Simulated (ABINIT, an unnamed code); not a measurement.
An input for ABINIT 10.8.3 (K2NaInF6 (Fm-3m)):

```
acell 3*1.0 Angstrom
rprim 
  0.000000000000 4.365792000000 4.365792000000
  4.365792000000 0.000000000000 4.365792000000
  4.365792000000 4.365792000000 0.000000000000
ntypat 4
znucl 19 11 49 9
natom 10
typat 1 1 2 3 4 4 4 4 4 4
xred 
  0.750000000000 0.750000000000 0.750000000000
  0.250000000000 0.250000000000 0.250000000000
  0.500000000000 0.500000000000 0.500000000000
  0.000000000000 0.000000000000 0.000000000000
  0.759484000000 0.240516000000 0.240516000000
  0.240516000000 0.240516000000 0.759484000000
  0.240516000000 0.759484000000 0.759484000000
  0.240516000000 0.759484000000 0.240516000000
  0.759484000000 0.240516000000 0.759484000000
  0.759484000000 0.759484000000 0.240516000000
pp_dirpath "pseudos"
pseudos "K.upf, Na.upf, In.upf, F.upf"
ecut 38
ngkpt 2 2 2
nshiftk 1
shiftk 0 0 0
kptopt 1
chksymbreak 0
istwfk *1
occopt 1
irdwfk 1
optdriver 4
nband 202
gwcalctyp 0
ecutsigx 38
symsigma 1
nkptgw 1
kptgw 
  0.0000000000 0.0000000000 0.0000000000
bdgw 
  43 49
ecuteps 5.2
irdscr 1
ppmodel 4
indata_prefix "in"
outdata_prefix "out"
tmpdata_prefix "tmp"
```

```sh
OMP_NUM_THREADS=1 mpirun -n 8 abinit run.abi > log
```

Estimate wall time and host memory on 8 MPI ranks of Intel Xeon Platinum 8259CL at 2.50GHz (Skylake/Cascade Lake), shared host.

It took 20 s; on shared hardware allow 10 s to 41 s. Peak host memory was 3.6 GiB.

[Paths, hosts, dates, memory and timing lines, banners, echoed tables and standing remarks are left out of the program output.]

[Logs are printed without paths, hosts, clocks, repeated set-up lines and the standing remarks that a program may print on its own settings, such as how far it seeks lower states.]

[Runs of the session that timed out or met a known fault of the program may be left out.]

[Hosts, paths, dates, database ids (printed as entryN), source tags and the programs' standing remarks are cut or masked in the printed files.]

[G0W0 gaps are taken among the corrected bands and points alone; a level outside them can change the order at an edge.]

[Where the unnamed code stands beside ABINIT at settings called matched, ABINIT's density can come from a denser mesh and the files from another edition; pairs whose starting gaps differed by over 0.03 eV were left out, so agreement reads better than it is.]
